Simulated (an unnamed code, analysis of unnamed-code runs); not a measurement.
**Charge state +1 of V_Cl in AlClO (Pmmn)**

Wanted: the geometry of V_Cl at charge +1 in AlClO (Pmmn), and the states that it brings. We take a cell of 36 host atoms with 1 Cl taken out.

Method: plane-wave PAW DFT, PBEsol; relaxation and single points of a defect supercell at fixed charge in a uniform background, in the unnamed code.

**1. Set-up**

The cell holds 35 atoms: 12 Al, 11 Cl and 12 O. Its edges and angles: a = 9.417 Å, b = 7.924 Å, c = 8.287 Å, α = 90.0°, β = 90.0°, γ = 66.7°. It derives from AlClO (space group Pmmn). Nearest the centre at fractional (0.500, 0.500, 0.698): Al13 at 2.30 Å, Al24 at 2.30 Å, O23 at 2.89 Å, Cl6 at 3.14 Å, Cl29 at 3.14 Å, O20 at 3.20 Å, O10 at 3.20 Å, O32 at 3.20 Å. The cell carries charge +1.

As a file:

```xyz
35
Lattice="9.4166 0.0000 0.0000 3.1389 7.2757 0.0000 0.0000 0.0000 8.2875" Properties=species:S:1:pos:R:3 pbc="T T T"
Al    1.5694    3.6379    7.4646
Al    1.5694    0.0000    7.4646
Al    3.1389    5.4568    0.8229
Al    3.1389    1.8189    0.8229
Cl    0.0000    0.0000    5.7877
Cl    3.1389    3.6379    5.7877
Cl    1.5694    1.8189    2.4998
Cl    4.7083    5.4568    2.4998
O     1.5694    1.8189    7.8999
O     4.7083    5.4568    7.8999
O     0.0000    0.0000    0.3876
O     3.1389    3.6379    0.3876
Al    4.7083    3.6379    7.4646
Al    4.7083    0.0000    7.4646
Al    6.2777    5.4568    0.8229
Al    6.2777    1.8189    0.8229
Cl    3.1389    0.0000    5.7877
Cl    4.7083    1.8189    2.4998
Cl    7.8471    5.4568    2.4998
O     4.7083    1.8189    7.8999
O     7.8471    5.4568    7.8999
O     3.1389    0.0000    0.3876
O     6.2777    3.6379    0.3876
Al    7.8471    3.6379    7.4646
Al    7.8471    0.0000    7.4646
Al    9.4166    5.4568    0.8229
Al    9.4166    1.8189    0.8229
Cl    6.2777    0.0000    5.7877
Cl    9.4166    3.6379    5.7877
Cl    7.8471    1.8189    2.4998
Cl   10.9860    5.4568    2.4998
O     7.8471    1.8189    7.8999
O    10.9860    5.4568    7.8999
O     6.2777    0.0000    0.3876
O     9.4166    3.6379    0.3876
```

Known beforehand: the electronic dielectric constant, (3.43, 2.94, 3.12), and the static one, (9.45, 5.08, 4.65), computed on the host (DFPT, PBEsol, on the LDA cell), and a cell off the functional's own equilibrium shifts the ionic part.

The cell's shortest repeat is 7.9 Å.

**2. Geometry, PBEsol**

Each atom starts 0.08 Å or so off its site in a random direction: a symmetric start keeps its symmetry, and would miss off-centre moves and Jahn–Teller distortions. Forces are taken at the zone centre alone. The cell holds 1 electron fewer than the neutral one, with a uniform background that keeps it neutral on the whole.

File qp1.relax_smeared/input.yaml:

```yaml
crystal:
  lattice:
    - [3.13885122, 0.0, 0.0]
    - [3.13885122, 7.27573412, 0.0]
    - [0.0, 0.0, 8.28747699]
  atoms:
    - { symbol: Al, position: [0.0, 0.5, 0.90070797] }
    - { symbol: Al, position: [0.5, 0.0, 0.90070797] }
    - { symbol: Al, position: [0.25, 0.75, 0.09929203] }
    - { symbol: Al, position: [0.75, 0.25, 0.09929203] }
    - { symbol: Cl, position: [0.0, 0.0, 0.69836152] }
    - { symbol: Cl, position: [0.5, 0.5, 0.69836152] }
    - { symbol: Cl, position: [0.25, 0.25, 0.30163848] }
    - { symbol: Cl, position: [0.75, 0.75, 0.30163848] }
    - { symbol: O, position: [0.25, 0.25, 0.95323127] }
    - { symbol: O, position: [0.75, 0.75, 0.95323127] }
    - { symbol: O, position: [0.0, 0.0, 0.04676873] }
    - { symbol: O, position: [0.5, 0.5, 0.04676873] }
  supercell: [3, 1, 1]
  defects: [{ vacancy: 17 }]
total_charge: 1
basis:
  ecutwfc: 420
  xc_grid: 2
hamiltonian:
  xc: pbesol
kpoints:
  mp_grid: { grid: [1, 1, 1] }
scf:
  occupations: { method: fermi_dirac, width: 0.01 }
  max_iter: 80
output:
  forces: true
  charged_corrections: { epsilon: [3.43, 2.94, 3.12], static_epsilon: [9.45, 5.08, 4.65] }
relax:
  f_tol: 0.01
  max_steps: 80
  random_displacement: { amplitude: 0.08, seed: 7 }
checkpoint:
  write: "../qp1.relax_smeared.run"
  compress: false
  write_wavefunctions: true
  write_every: 100000
```

Run with:

```
dft run input.yaml --threads 4 --pin off --max-ram 7536MiB --backend cpu --events-out ev --progress --plain --runs-dir out
```

Numbers of over 12 decimals in the logs are rounded to 6 here.

Log:

```text
[... repeated set-up lines and file paths are left out, and long positions are rounded to six places ...]
Engine: dft, x86_64-unknown-linux-gnu
Pseudopotentials: kind: paw
Pseudopotential: Al, paw, valence charge 3, recommended cutoff 420 eV (normal), Al.paw
Pseudopotential: Cl, paw, valence charge 7, recommended cutoff 420 eV (normal), Cl.paw
Pseudopotential: O, paw, valence charge 6, recommended cutoff 420 eV (normal), O.paw
Functional definition: PBEsol
  exchange = pbesol_x
  correlation = pbesol_c
Crystal: 35 atoms, lattice volume = 567.794 Å³
Basis set: ecut = 420 eV, 11065 PW (Γ), exchange–correlation on 128×108×120 points (8 copies of the dense FFT grid, shifted against one another)
Bands: 127, of which v1, the nominal top of the filled ones, is band 92 counted from 1 (91 counted from 0)
Symmetry: 1 space group operations
k-points: 1
Non-local potential: Al, projectors of the file, l = 0: 2, l = 1: 2, l = 2: 1
Non-local potential: Cl, projectors of the file, l = 0: 2, l = 1: 2, l = 2: 2
Non-local potential: O, projectors of the file, l = 0: 2, l = 1: 2, l = 2: 1
PAW form: soft (Blöchl's): semilocal exchange-correlation on the pseudo side does not see the compensation charge
PAW frozen core: Al, regenerated for the run's functional, and the local potential with it (the file was generated under x = pbe(κ = 0.804, μ = 0.219515), c = pbe(β = 0.066725))
PAW frozen core: Cl, regenerated for the run's functional, and the local potential with it (the file was generated under x = pbe(κ = 0.804, μ = 0.219515), c = pbe(β = 0.066725))
PAW frozen core: O, regenerated for the run's functional, and the local potential with it (the file was generated under x = pbe(κ = 0.804, μ = 0.219515), c = pbe(β = 0.066725))
PAW one-centre angular grid: Al, 110 points (default); XC on 64 Gauss nodes
PAW one-centre angular grid: Cl, 110 points (default); XC on 64 Gauss nodes
PAW one-centre angular grid: O, 110 points (default); XC on 64 Gauss nodes
Initial density: superposition of atomic densities (neutral atoms scaled as one to the charged cell's electrons: chi_scale 0, normalization atom), corrected by the library's trained network
Initial wavefunctions: pseudopotential atomic-orbital guess
Functional: x = pbesol(κ = 0.804, μ = 0.123457), c = pbesol(β = 0.046)
SCF iter   1: F=—  HF=-24749.412119 eV  |F-HF|=—  |Δ(HF+E_count)|=         —  Δρ=7.60e-3  dr2=1.73e0  ethr=1.77e-3  ⟨swp⟩=8.0  Hψ=683  notcnv=0  defer=13
preconditioner: auto → Resta (q_TF=auto, 2.261 Å⁻¹)  ε∞=3.2  [insulator: Δε(μ)=3.083 eV  Ē_g=14.381 eV  σ=0.010 eV  W_gap=1.00  n_scr=108 (ndim 8)  ℏωp=21.1 eV  f_vac=0.130  D(μ)=0.00/eV (n_scr^D=0)  ε∞_Penn≈3.2]
SCF iter   2: F=—  HF=-24748.975217 eV  |F-HF|=—  |Δ(HF+E_count)|=   4.37e-1  Δρ=4.31e-3  dr2=4.59e-1  ethr=9.42e-4  ⟨swp⟩=2.0  Hψ=152  notcnv=0  defer=30
SCF iter   3: F=—  HF=-24748.852099 eV  |F-HF|=—  |Δ(HF+E_count)|=   1.23e-1  Δρ=2.53e-3  dr2=5.37e-2  ethr=2.49e-4  ⟨swp⟩=3.0  Hψ=175  notcnv=0  defer=30
SCF iter   4: F=—  HF=-24748.850608 eV  |F-HF|=—  |Δ(HF+E_count)|=   1.49e-3  Δρ=1.54e-3  dr2=1.41e-2  ethr=2.92e-5  ⟨swp⟩=3.0  Hψ=198  notcnv=0  defer=30
SCF iter   5: F=—  HF=-24748.853573 eV  |F-HF|=—  |Δ(HF+E_count)|=   2.96e-3  Δρ=5.37e-4  dr2=1.88e-3  ethr=7.68e-6  ⟨swp⟩=5.0  Hψ=252  notcnv=0  defer=29
SCF iter   6: F=—  HF=-24748.856317 eV  |F-HF|=—  |Δ(HF+E_count)|=   2.74e-3  Δρ=2.68e-4  dr2=4.47e-4  ethr=1.02e-6  ⟨swp⟩=3.0  Hψ=231  notcnv=0  defer=29
SCF iter   7: F=—  HF=-24748.856872 eV  |F-HF|=—  |Δ(HF+E_count)|=   5.55e-4  Δρ=1.12e-4  dr2=8.03e-5  ethr=2.43e-7  ⟨swp⟩=3.0  Hψ=201  notcnv=0  defer=29
SCF iter   8: F=—  HF=-24748.857003 eV  |F-HF|=—  |Δ(HF+E_count)|=   1.32e-4  Δρ=3.06e-5  dr2=7.27e-6  ethr=4.36e-8  ⟨swp⟩=2.0  Hψ=196  notcnv=0  defer=29
SCF iter   9: F=-24748.857016 eV  HF=-24748.857016 eV  |F-HF|=5.49e-7  |Δ(HF+E_count)|=   1.27e-5  Δρ=2.26e-5  dr2=2.50e-6  ethr=1.36e-9  ⟨swp⟩=5.0  Hψ=454  notcnv=0
SCF 1 converged in 9 iterations: F = -24748.857016 eV  dr2 = 2.50e-6
  greatest PAW one-centre occupation: 0.907 electrons in one spin orbital (limit 2), on the Cl atom at site 5 (counted from 0), in its partial waves of l = 0
relax step   1: F+E_penalty+E_count = -24748.85701556 eV  Δ(F+E_penalty+E_count) = +0.000e0 eV  max|allowed force component| = 3.109e0 eV/Å  Δτ_max = 0.0000 Å  (9 SCF iters, dr2 threshold 2.50e-6 eV, accepted)
[... the SCF cycles and remarks between the steps are left out from here to the last step ...]
relax step   2: F+E_penalty+E_count = -24750.56913075 eV  Δ(F+E_penalty+E_count) = -1.712e0 eV  max|allowed force component| = 1.582e0 eV/Å  Δτ_max = 0.1843 Å  (7 SCF iters, dr2 threshold 1.00e-4 eV, accepted)
relax step   3: F+E_penalty+E_count = -24751.26982474 eV  Δ(F+E_penalty+E_count) = -7.007e-1 eV  max|allowed force component| = 6.922e-1 eV/Å  Δτ_max = 0.2000 Å  (6 SCF iters, dr2 threshold 1.00e-4 eV, accepted)
relax step   4: F+E_penalty+E_count = -24751.37813833 eV  Δ(F+E_penalty+E_count) = -1.083e-1 eV  max|allowed force component| = 4.014e-1 eV/Å  Δτ_max = 0.0749 Å  (5 SCF iters, dr2 threshold 9.18e-5 eV, accepted)
relax step   5: F+E_penalty+E_count = -24751.40481782 eV  Δ(F+E_penalty+E_count) = -2.668e-2 eV  max|allowed force component| = 6.370e-2 eV/Å  Δτ_max = 0.0329 Å  (5 SCF iters, dr2 threshold 3.09e-5 eV, accepted)
relax step   6: F+E_penalty+E_count = -24751.40576533 eV  Δ(F+E_penalty+E_count) = -9.475e-4 eV  max|allowed force component| = 7.663e-3 eV/Å  Δτ_max = 0.0080 Å  (5 SCF iters, dr2 threshold 2.54e-7 eV, accepted)
iter 1 solved again at ethr=8.31e-11 eV; its pass at ethr=3.10e-3 eV (dr2=1.53e-7 eV) is discarded
SCF iter   1: F=—  HF=-24751.405828 eV  |F-HF|=—  |Δ(HF+E_count)|=         —  Δρ=5.31e-6  dr2=1.62e-7  ethr=8.31e-11  ⟨swp⟩=2.0  Hψ=391  notcnv=0  defer=30
SCF iter   2: F=-24751.405765 eV  HF=-24751.405765 eV  |F-HF|=1.02e-8  |Δ(HF+E_count)|=   6.25e-5  Δρ=2.91e-6  dr2=5.32e-8  ethr=5.43e-11  ⟨swp⟩=3.0  Hψ=473  notcnv=0
SCF 7 converged in 2 iterations: F = -24751.405765 eV  dr2 = 5.32e-8
relax step   7: F+E_penalty+E_count = -24751.40576536 eV  Δ(F+E_penalty+E_count) = -3.118e-8 eV  max|allowed force component| = 7.615e-3 eV/Å  Δτ_max = 0.0000 Å  (2 SCF iters, accepted)
NSCF: frozen V_eff on 1 k-points
the band table was solved once a step of the walk had ended and its energy, with any forces and stress, was formed, with the checks that follow a solve (760 applications of the Hamiltonian). They found nothing against the state; [...]
SCF converged after 2 iterations
Free energy (F): -24751.405765 eV
Harris-Foulkes:  -24751.405765 eV  (|F-HF|=1.02e-8)
Internal energy: -24751.405765 eV  (E = F + TS)
E sigma→0 (E₀):  -24751.405765 eV
Fermi energy:    5.005635 eV
--- Per-component energies (eV) ---
  E_band       = -579.444520
  E_kinetic    = 4217.265006
  E_local      = -12445.400096  (includes V_loc(G=0)·N_el)
  E_nonlocal   = 1004.829139
  E_hartree    = 4959.311888
  E_xc         = -2527.256135
  E_vxc        = -2827.155248  (∫ρ·V_xc dr)
  E_paw        = -14349.212077  (= ΣΔE_a)
  E_vpaw       = -447.637438  (= ΣTr[D̂ρ^β])
  E_aug_tail   = 0.030934  (compensation charges beyond the density's cutoff)
  E_ewald      = -5612.490301
  E_core_change = 1.515876  (= ΣΔE_core)
  E_smearing   = -0.000000  (= −TS)
  E_closure    = -0.000000  (closes the sum)
  E_deformation_potential = 11.621543  (in the stress; not in F)
  Σ components = -24751.405765   (vs F -24751.405765, Δ=0.00e0)
--- Forces (eV/Å), atoms counted from 1 ---
  atom   1  Al    -0.00055679     0.00008501    -0.00173415
  atom   2  Al    -0.00107968    -0.00761479    -0.00213207
  atom   3  Al     0.00287937     0.00046103     0.00241713
  atom   4  Al     0.00104788     0.00314463     0.00424820
  atom   5  Cl     0.00009661    -0.00010332     0.00121603
  atom   6  Cl    -0.00323524     0.00118510    -0.00034678
  atom   7  Cl     0.00125674    -0.00357952    -0.00024263
  atom   8  Cl    -0.00061986    -0.00050542    -0.00421107
  atom   9  O     -0.00232966    -0.00080886    -0.00023305
  atom  10  O     -0.00033812     0.00056728     0.00491007
  atom  11  O      0.00021111     0.00001632     0.00177409
  atom  12  O      0.00167514    -0.00242066    -0.00662635
  atom  13  Al     0.00100151    -0.00130699    -0.00138364
  atom  14  Al    -0.00020407     0.00004475    -0.00227912
  atom  15  Al    -0.00137654     0.00120104    -0.00000228
  atom  16  Al     0.00166535    -0.00080886     0.00043054
  atom  17  Cl     0.00195307     0.00439097    -0.00110459
  atom  18  Cl    -0.00270289    -0.00302235    -0.00271837
  atom  19  Cl     0.00296523     0.00271704    -0.00288997
  atom  20  O      0.00055030     0.00140502     0.00725863
  atom  21  O     -0.00076189    -0.00129184     0.00761333
  atom  22  O     -0.00131866     0.00240716    -0.00002205
  atom  23  O      0.00016992    -0.00007611     0.00143285
  atom  24  Al    -0.00061757     0.00143898    -0.00162242
  atom  25  Al     0.00117028     0.00745575    -0.00215925
  atom  26  Al    -0.00138983    -0.00359212     0.00374065
  atom  27  Al    -0.00289703    -0.00011571     0.00196703
  atom  28  Cl    -0.00210164    -0.00457422    -0.00130533
  atom  29  Cl     0.00335849    -0.00101715    -0.00077289
  atom  30  Cl     0.00056073     0.00045894    -0.00442720
  atom  31  Cl    -0.00138558     0.00375325     0.00015828
  atom  32  O      0.00041865    -0.00060796     0.00540663
  atom  33  O      0.00244980     0.00119976    -0.00039738
  atom  34  O      0.00107480    -0.00301735    -0.00004931
  atom  35  O     -0.00158778     0.00248329    -0.00596001
  max |Σ_I F_I| component: 4.79e-5 eV/Å
--- Charged-cell corrections in eV (Makov–Payne, q = +1.000 e, ε = [9.450, 5.080, 4.650]) ---
  F (periodic)     = -24751.405765  (uncorrected; the corrections below are reported, never added to it)
  E_corr1          = +0.401955  (monopole, q²α_M/2ε̄L, of the cell on which ε is isotropic)
  F Makov-Payne    = -24751.003811  (F + E_corr1; no measured alignment; for a localised charge, not one spread in a band: unchecked)
  no potential alignment in this run, which stands beside a crystal: run the host's input off dft write-host-input, and read the two finished runs by dft place-levels (neither reads a slab, a wire or a sheet, whose cell leaves a vacuum)
--- Band table (eV) ---
  k-point 0: bands = ["-16.3895", "-15.5963", "-15.5112", "-15.1935", [... 119 left out ...] "12.9066", "12.9071", "13.0378", "13.2363"]
--- Relaxed structure (7 steps of the walk, 7 accepted, 0 SCFs on fresh bases) ---
  F+E_penalty+E_count = -24751.40576536 eV   max|allowed force component| = 7.615e-3 eV/Å
  atoms:
    - { symbol: Al, position: [0.002157, 0.498082, 0.902526] }
    - { symbol: Al, position: [0.167751, -0.002901, 0.895867] }
    - { symbol: Al, position: [0.080989, 0.752398, 0.103172] }
    - { symbol: Al, position: [0.250990, 0.241941, 0.101903] }
    - { symbol: Cl, position: [0.002150, -0.001908, 0.694738] }
    - { symbol: Cl, position: [0.181455, 0.496928, 0.699039] }
    - { symbol: Cl, position: [0.089782, 0.236021, 0.304719] }
    - { symbol: Cl, position: [0.258103, 0.737493, 0.296982] }
    - { symbol: O, position: [0.085758, 0.247808, 0.951474] }
    - { symbol: O, position: [0.249465, 0.746442, 0.950943] }
    - { symbol: O, position: [0.002148, -0.001914, 0.045420] }
    - { symbol: O, position: [0.163030, 0.497631, 0.053653] }
    - { symbol: Al, position: [0.319896, 0.497808, 0.918184] }
    - { symbol: Al, position: [0.502157, -0.001917, 0.895233] }
    - { symbol: Al, position: [0.418021, 0.749887, 0.092959] }
    - { symbol: Al, position: [0.586282, 0.246286, 0.092954] }
    - { symbol: Cl, position: [0.340444, -0.017182, 0.694714] }
    - { symbol: Cl, position: [0.419549, 0.251648, 0.296218] }
    - { symbol: Cl, position: [0.584743, 0.744558, 0.296223] }
    - { symbol: O, position: [0.415370, 0.248750, 0.950698] }
    - { symbol: O, position: [0.588943, 0.747420, 0.950698] }
    - { symbol: O, position: [0.335574, -0.003943, 0.041753] }
    - { symbol: O, position: [0.502149, 0.498090, 0.018254] }
    - { symbol: Al, position: [0.684408, 0.498362, 0.918190] }
    - { symbol: Al, position: [0.836553, -0.000925, 0.895872] }
    - { symbol: Al, position: [0.753319, 0.754231, 0.101909] }
    - { symbol: Al, position: [0.923318, 0.243770, 0.103184] }
    - { symbol: Cl, position: [0.663863, 0.013362, 0.694717] }
    - { symbol: Cl, position: [0.822854, 0.499230, 0.699048] }
    - { symbol: Cl, position: [0.746198, 0.258687, 0.296987] }
    - { symbol: Cl, position: [0.914538, 0.760123, 0.304714] }
    - { symbol: O, position: [0.754832, 0.249733, 0.950942] }
    - { symbol: O, position: [0.918551, 0.748357, 0.951472] }
    - { symbol: O, position: [0.668737, 0.000116, 0.041758] }
    - { symbol: O, position: [0.841277, 0.498536, 0.053653] }
```

Run time: 7.5 s. Hardware: 4 threads of Intel Xeon Platinum 8488C (Sapphire Rapids), shared host; peak memory 0.66 GiB; 25 s of CPU time.

Relaxation path:

| step | energy less that of the first step (eV) | largest force component (eV/Å) |
| --- | --- | --- |
| 1 | 0.0000 | 3.1089 |
| 2 | -1.7121 | 1.5817 |
| 3 | -2.4128 | 0.6922 |
| 4 | -2.5211 | 0.4014 |
| 5 | -2.5478 | 0.0637 |
| 6 | -2.5487 | 0.0077 |
| 7 | -2.5487 | 0.0076 |

The atoms that moved most (Å, from the sites as typed, ahead of the random displacement, the mean shift of all atoms taken out):

| atom | dx | dy | dz | length |
| --- | --- | --- | --- | --- |
| O23 | 0.000 | 0.000 | -0.227 | 0.227 |
| Al24 | 0.148 | 0.002 | 0.155 | 0.214 |
| Al13 | -0.148 | -0.002 | 0.155 | 0.214 |
| Cl29 | -0.115 | 0.008 | 0.015 | 0.117 |
| Cl6 | 0.115 | -0.008 | 0.015 | 0.117 |
| Cl28 | 0.001 | 0.111 | -0.021 | 0.113 |
| Cl17 | -0.001 | -0.111 | -0.021 | 0.113 |
| Cl7 | 0.003 | -0.088 | 0.035 | 0.095 |

Final coordinates:

```xyz
35
Lattice="9.4166 0.0000 0.0000 3.1389 7.2757 0.0000 0.0000 0.0000 8.2875" Properties=species:S:1:pos:R:3 pbc="T T T"
Al    1.5837    3.6239    7.4797
Al    1.5705   -0.0211    7.4245
Al    3.1243    5.4742    0.8550
Al    3.1229    1.7603    0.8445
Cl    0.0143   -0.0139    5.7576
Cl    3.2685    3.6155    5.7933
Cl    1.5863    1.7172    2.5253
Cl    4.7453    5.3658    2.4612
O     1.5854    1.8030    7.8853
O     4.6921    5.4309    7.8809
O     0.0142   -0.0139    0.3764
O     3.0972    3.6206    0.4446
Al    4.5749    3.6219    7.6094
Al    4.7226   -0.0139    7.4192
Al    6.2901    5.4560    0.7704
Al    6.2938    1.7919    0.7704
Cl    3.1519   -0.1250    5.7574
Cl    4.7406    1.8309    2.4549
Cl    7.8433    5.4172    2.4549
O     4.6921    1.8098    7.8789
O     7.8918    5.4380    7.8789
O     3.1476   -0.0287    0.3460
O     6.2919    3.6240    0.1513
Al    8.0090    3.6260    7.6095
Al    7.8745   -0.0067    7.4245
Al    9.4611    5.4876    0.8446
Al    9.4596    1.7736    0.8551
Cl    6.2932    0.0972    5.7575
Cl    9.3155    3.6323    5.7933
Cl    7.8386    1.8821    2.4613
Cl   10.9977    5.5305    2.5253
O     7.8918    1.8170    7.8809
O    10.9986    5.4448    7.8853
O     6.2976    0.0008    0.3461
O     9.4868    3.6272    0.4447
```

The largest force component ends at 0.0076 eV/Å, within the tolerance of 0.01 eV/Å. The energy fell by 2.55 eV, counted from the randomly displaced start.

The atoms nearest to the centre after the run:

| atom | distance (Å) |
| --- | --- |
| Al13 | 2.494 |
| Al24 | 2.513 |
| O23 | 2.651 |
| Cl6 | 3.009 |
| Cl29 | 3.038 |
| O10 | 3.180 |
| O21 | 3.197 |
| O20 | 3.198 |
| O32 | 3.210 |

(Continued in part 2 of 2.)

[Logs are printed without paths, hosts, clocks, repeated set-up lines and the standing remarks that a program may print on its own settings, such as how far it seeks lower states.]

[Hosts, paths, dates, database ids (printed as entryN), source tags and the programs' standing remarks are cut or masked in the printed files.]

[A defect's name tells the site on which it was built; relaxed atoms can leave that site.]

[For some hosts the program warned that the k-mesh of the response run may be too coarse for force constants and the static dielectric constant; such warnings are not shown here.]
